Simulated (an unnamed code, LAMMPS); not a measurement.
# Gap against volume in glassy 63SiO2-37Na2O (mol %) (114 atoms)

Density of this cell: 2.61 g/cm³. The cell holds 114 atoms: 24 Si, 28 Na and 62 O. Cell: a = 11.333 Å, b = 11.287 Å, c = 11.514 Å, α = 89.4°, β = 92.1°, γ = 93.4°. The starting structure: 114 atoms (24 Si, 28 Na, 62 O) placed at random at 2.47 g/cm³, melted at 4000 K for 10 ps at fixed volume with the Morse and Coulomb pair potential with partial charges (Pedone, Malavasi, Menziani, Cormack and Segre, J. Phys. Chem. B 110, 11780 (2006)). Quenched from 4000 K to 300 K at 10 K/ps and fixed volume, held 10 ps at zero pressure.

Calculated with the unnamed code: Kohn-Sham DFT, r2SCAN, PAW (set soft_2), plane waves; cutoff 500 eV, Γ point, fixed occupations. The relaxed cell was scaled evenly and the atoms were relaxed at each volume. The gap is that between the highest filled and the lowest empty Kohn-Sham level on the run's k-points.

```
volume (Å³/atom)  gap (eV)
          12.114               3.914
          12.501               3.807
          12.887               3.706
          13.274                   ?
          13.661               3.624
```

Task: Fit a straight line in ln V to the rows given and interpolate to the withheld row.

**Working.**

A volume deformation potential makes the spacing linear in u = ln(V/V0), with V0 = 12.887 Å³ the relaxed volume; v is the spacing.

| u = ln(V/V0) | v (eV) |
| --- | --- |
| -0.0618757 | 3.9143 |
| -0.0304594 | 3.807 |
| 0 | 3.7064 |
| 0.0582685 | 3.6241 |

With n = 4: mean u = -0.00851665, mean v = 3.76295, Σ(u − ū)² = 0.0078615, Σ(u − ū)(v − v̄) = -0.018797. Slope b = -0.018797 / 0.0078615 = -2.3911; intercept a = v̄ − b ū = 3.7426.

At the withheld volume u = 0.02956, and v = a + b u.

Prediction at 13.274: 3.672 eV. The run gave 3.661 eV, so the fit is high by 0.011 eV (0.29 % of the value).

The slope, -2.39 eV, says that the spacing narrows on expansion. Among the rows given, the largest miss of the fit is at 12.887, by 0.036 eV (12 % of the range of the table).

Limits: The table spans 12 % in volume, wide for a linear law. Semilocal functionals tend to put gaps under measured ones. Only the Γ point is sampled. Atoms move by up to 0.6 Å in these relaxations, so the structure changes along the series. Defect or tail levels can set the spacing of a disordered cell.

Measured cost of this study's runs, whether or not they are used above (unnamed code, r2SCAN, Na14Si12O31, 114 atoms, k-mesh 1×1×1, cutoff 500 eV), all on 4 threads of Intel Xeon Platinum 8488C (Sapphire Rapids), shared host:

| run | runs | wall time |
| --- | --- | --- |
| SCF and DOS | 1 | 56 s |
| relaxation of atoms | 4 | 3.7 to 5.5 min each |

[Logs are printed without paths, hosts, clocks, repeated set-up lines and the standing remarks that a program may print on its own settings, such as how far it seeks lower states.]

[Hosts, paths, dates, database ids (printed as entryN), source tags and the programs' standing remarks are cut or masked in the printed files.]
